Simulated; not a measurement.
# Bands by layer and vacuum level of trilayer T-TaS2, part 4 of 4

Aim: the bands that angle-resolved photoemission would see on trilayer T-TaS2, and the vacuum level. The plain 1×1 cell leaves out the charge-density wave that the real sheet forms.

DFT, PBEsol, plane-wave PAW, default files, scalar-relativistic (the session's first sound run).

So far, work function, upper face (eV): step 3 (relaxation, PBEsol) 5.12; step 4 (bands by layer, PBEsol) 5.14; step 5 (with spin–orbit coupling, PBEsol spin-orbit) 5.15.

### 6. Other settings

This step: DFT, PBEsol, plane-wave PAW, default files, scalar-relativistic; changed: scf.occupations.method = "cold", scf.occupations.width = 0.025.

Some settings are changed to see whether the read-outs move.

Input file input.yaml:

```yaml
crystal:
  lattice:
    - [3.3500000002, 0.0, 0.0]
    - [-1.6750000001, 2.9011851028, 0.0]
    - [0.0, 0.0, 29.65]
  atoms:
    - { symbol: S, position: [0.3333333333, 0.6666666667, 0.7368140301] }
    - { symbol: Ta, position: [0.0, 0.0, 0.6856145868], spin: -0.6 }
    - { symbol: S, position: [0.6666666667, 0.3333333333, 0.6345035085] }
    - { symbol: S, position: [0.3333333333, 0.6666666667, 0.5511527529] }
    - { symbol: Ta, position: [0.0, 0.0, 0.5], spin: 0.6 }
    - { symbol: S, position: [0.6666666667, 0.3333333333, 0.4488472471] }
    - { symbol: S, position: [0.3333333333, 0.6666666667, 0.3654964915] }
    - { symbol: Ta, position: [0.0, 0.0, 0.3143854132], spin: -0.6 }
    - { symbol: S, position: [0.6666666667, 0.3333333333, 0.2631859699] }
magnetization:
  spin_polarized: true
kpoints:
  mp_grid: { grid: [12, 12, 1] }
scf:
  occupations: { method: cold, width: 0.025 }
  n_extra_bands: 10
hamiltonian:
  xc: pbesol
  pseudopotentials: { kind: paw }
output:
  forces: true
  write_potential: true
  volumetric_format: []
  dos:
    projected: true
    de: 0.05
    e_range: [-30, 12]
    method: { smearing: { sigma: 0.12, scheme: gaussian } }
```

Run with:

```bash
dft run input.yaml --threads 4 --pin off --max-ram 12288MiB --backend cpu --events-out ev --progress --plain --runs-dir out
```

Numbers of over 12 decimals in the logs are rounded to 6 here.

Output:

```text
[...]
Crystal: 9 atoms, lattice volume = 288.167 Å³
Basis set: ecut = 420 eV, 5703 PW (Γ), exchange–correlation on 48×48×400 points (8 copies of the dense FFT grid, shifted against one another)
Bands: 48, of which v1, the nominal top of the filled ones, is band 38 counted from 1 (37 counted from 0)
Symmetry: 12 space group operations
[...]
k-points: 19 of 144
[...]
Starting moments: Σ|m| = 1.8 μB on 3 of 9 sites
[...]
SCF iter   1: F=—  HF=-34740.443134 eV  |F-HF|=—  |Δ(HF+E_count)|=         —  Δρ=2.01e-2 (↑1.82e-2 ↓2.01e-2)  dr2=4.53e0  dr2_m=1.23e-1  M=-0.004 μB ∫|m|=0.320 μB  β_m=0.30  ethr=3.10e-3  ⟨swp⟩=9.1  Hψ=8692  notcnv=0  defer=5
[...]
SCF iter   9: F=—  HF=-34738.568061 eV  |F-HF|=—  |Δ(HF+E_count)|=         —  Δρ=1.93e-5 (↑1.93e-5 ↓1.78e-5)  dr2=9.70e-6  dr2_m=2.59e-8  M=0.000 μB ∫|m|=0.001 μB  β_m=0.89  ethr=2.31e-8  ⟨swp⟩=2.1  Hψ=2639  notcnv=0  defer=132
[...]
iteration 9: the input's own smearing fills from here on; a Gaussian of 0.025 eV has filled iterations ahead of it
SCF iter  10: F=—  HF=-34738.568062 eV  |F-HF|=—  |Δ(HF+E_count)|=   1.11e-6  S|Δr|=    0.00e0  Δρ=2.00e-5 (↑1.94e-5 ↓2.00e-5)  dr2=1.47e-5  dr2_m=8.98e-9  M=0.000 μB ∫|m|=0.000 μB  β_m=0.89  ethr=1.29e-8  ⟨swp⟩=2.3  Hψ=2886  notcnv=0  defer=132
[...]
SCF iter  15: F=-34738.568059 eV  HF=-34738.568059 eV  |F-HF|=1.46e-10  |Δ(HF+E_count)|=  7.13e-10  S|Δr|=    0.00e0  Δρ=1.52e-7 (↑1.43e-7 ↓1.52e-7)  dr2=3.51e-10  dr2_m=3.37e-11  M=0.000 μB ∫|m|=0.000 μB  ethr=2.68e-11  ⟨swp⟩=8.6  Hψ=10290  notcnv=0
SCF 1 converged in 15 iterations: F = -34738.568059 eV  dr2 = 3.51e-10
[...]
this state was not tested for a lower state beside it, because cold or Methfessel-Paxton smearing, or corrected tetrahedra, fill the levels in a way that the test cannot read (fill_not_monotonic; see scf.lower_state_search)
SCF converged after 15 iterations
Magnetization: 0.0000 μB (37.5000 up, 37.5000 down)
Absolute magnetization: 0.0000 μB (∫|ρ↑−ρ↓|, with the PAW one-centre terms)
[...]
Per-site moments (μB) at R_I (Å): [(-3.414211005463827e-7, 1.014226), (1.6416977427178248e-7, 1.013559), (-1.538551225490677e-7, 1.013559), (-6.29981353076431e-7, 1.013873), (7.070085930983448e-6, 1.013873), (-6.299813530964262e-7, 1.013873), (-1.5385512253658967e-7, 1.013559), (1.6416977430203963e-7, 1.013559), (-3.4142110057754165e-7, 1.014226)]
Free energy (F): -34738.568059 eV
[...]
Internal energy: -34738.568003 eV  (E = F + TS)
E sigma→0 (E₀):  -34738.568041 eV
Entropy (-TS):   -0.000056 eV (-0.006 meV/atom)
Fermi energy:    4.188645 eV
Step filling:    the computed levels leave a gap of 0.0000 eV = 0.0 smearing widths at the electron count; against every level under it full and every level over it empty, smearing changes F+E_penalty+E_count by -0.312 meV and its σ→0 estimate by -0.293 meV
[...]
--- Forces (eV/Å), atoms counted from 1 ---
  atom   1  S      0.00000000     0.00000000     0.15342893
  atom   2  Ta     0.00000000     0.00000000     0.03173042
  atom   3  S      0.00000000     0.00000000     0.07734771
  atom   4  S      0.00000000    -0.00000000    -0.02947454
  atom   5  Ta     0.00000000     0.00000000     0.00000000
  atom   6  S      0.00000000     0.00000000     0.02947454
  atom   7  S     -0.00000000    -0.00000000    -0.07734771
  atom   8  Ta     0.00000000    -0.00000000    -0.03173042
  atom   9  S     -0.00000000    -0.00000000    -0.15342893
  max |Σ_I F_I| component: 1.16e-18 eV/Å
--- Band table (eV; the first three rows and the last of 38) ---
  k-point 0 ↑: bands = [... 34 lower, 3.5468, 3.5468, 4.2574, 4.2574, 4.2716, 4.2716, 4.3228, 4.3228, ... 6 higher]
  k-point 1 ↑: bands = [... 34 lower, 2.9992, 3.1342, 4.2888, 4.3635, 4.3874, 4.7049, 4.7247, 4.7667, ... 6 higher]
  k-point 2 ↑: bands = [... 34 lower, 2.6075, 2.8728, 4.0019, 4.1162, 4.1871, 5.2152, 5.3155, 5.3431, ... 6 higher]
  k-point 18 ↓: bands = [... 34 lower, 0.7545, 1.1241, 5.5179, 5.5271, 5.5271, 5.5467, 5.6107, 5.8487, ... 6 higher]
```

Wall time 16 s (4 threads of Arm Neoverse V1, shared host); peak memory 0.96 GiB; 63 s of CPU time.

This step gave:

| Quantity | Value |
| --- | --- |
| free energy | -34738.5681 eV |
| Fermi energy | 4.189 eV |
| symmetry operations | 12 |
| DOS at the Fermi level | 4.489 states/eV/cell |
| work function, upper face | 5.144 eV |
| work function, lower face | 5.144 eV |

Maxima picked by a test of local sharpness, so broad peaks and shoulders can be missing; peaks within 0.45 eV of a curve's cut are left out. Valence peaks, by row:

```
photon energy (eV)  binding energy (eV)  height (% of the maximum within 13 eV)  main shell  its share (%)
              21.2                  5.3                                   48.94        S 3p          55.51
              21.2                  3.9                                     100       Ta 5d          52.87
              21.2                  2.6                                   51.46        S 3p          67.67
              21.2                 0.35                                   32.49       Ta 5d          80.43
               100                13.05                                   70.63        S 3s          90.67
               100                  5.3                                   56.73        S 3p          80.45
               100                  3.9                                     100        S 3p          76.47
               100                  2.6                                   65.79        S 3p          87.67
               100                  0.4                                    20.6        S 3p          50.51
               250                13.05                                   91.51        S 3s          96.88
               250                 5.35                                   58.94        S 3p          91.29
               250                  3.9                                     100        S 3p          92.14
               250                  2.6                                   72.36        S 3p          94.96
               250                 0.45                                    14.6        S 3p          86.39
              1487                13.05                                   102.3        S 3s          85.26
              1487                  5.3                                   39.71       Ta 5d          56.53
              1487                  3.9                                   83.15       Ta 5d          66.46
              1487                 2.65                                   36.43       Ta 5d          47.34
              1487                 0.35                                   31.45       Ta 5d          86.82
              8048                13.05                                   102.4        S 3s          86.38
              8048                  5.3                                   26.47       Ta 5d          66.14
              8048                 3.95                                   54.18       Ta 5d          79.75
              8048                 0.35                                   23.52       Ta 5d          90.68
```

Spectra as before, but with a recipe of its own (widths, and in some runs the light), which changes peak heights and what is resolved: Gaussian 0.6 eV, Lorentzian 0.05 eV plus 0.03 times the binding energy, linear light, analyser at 0°, emission 0° from the normal, Fermi edge at 77 K; some photon energies differ too.

The two runs compared:

```
                               quantity  this run  base run  difference
         work function, upper face (eV)    5.1435    5.1446    -0.00110
         work function, lower face (eV)    5.1435    5.1446    -0.00110
DOS at the Fermi level (states/eV/cell)    4.4885    4.4776      0.0109
```

The work function move by 0.00 eV at most against the base run, so this change doesn't matter for them.

### 7. What came out

```yaml
work_function: 5.14 eV
ta_5d_centre_of_the_filled_part_above_minus_10_ev_from_the_plotted_curve_middle: -3.43 eV
```

**Reading.** The Fermi level of trilayer T-TaS2 lies 5.14 eV below the vacuum. At 21.2 eV the valence spectrum has its highest listed peaks within 10.8 eV at 0.2 eV (Ta 5d), 2.5 eV (S 3p), 3.9 eV (Ta 5d) and 5.3 eV (Ta 5d). At 1486.7 eV the valence spectrum has its highest listed peaks within 13 eV at 0.2 eV (Ta 5d), 2.5 eV (mixed, Ta 5d leading), 3.9 eV (Ta 5d) and 5.3 eV (Ta 5d). The shell named is the one with most of the intensity, cross sections included, not always the one with most states there. With spin-orbit coupling on, the work function stays within 0.02 eV. This material forms a charge-density wave below an ordering temperature, which the 1×1 cell can't hold. The in-plane lattice is the parent's, not this functional's own. Small or evenly spaced maxima in the DOS and spectra can be ripples of the k-mesh.

[Logs are printed without paths, hosts, clocks, repeated set-up lines and the standing remarks that a program may print on its own settings, such as how far it seeks lower states.]

[Hosts, paths, dates, database ids (printed as entryN), source tags and the programs' standing remarks are cut or masked in the printed files.]

[Maps of the electrostatic potential energy from the program leave out the sawtooth potential of an applied field or a dipole correction, so their vacuum need not be flat; work functions include it.]
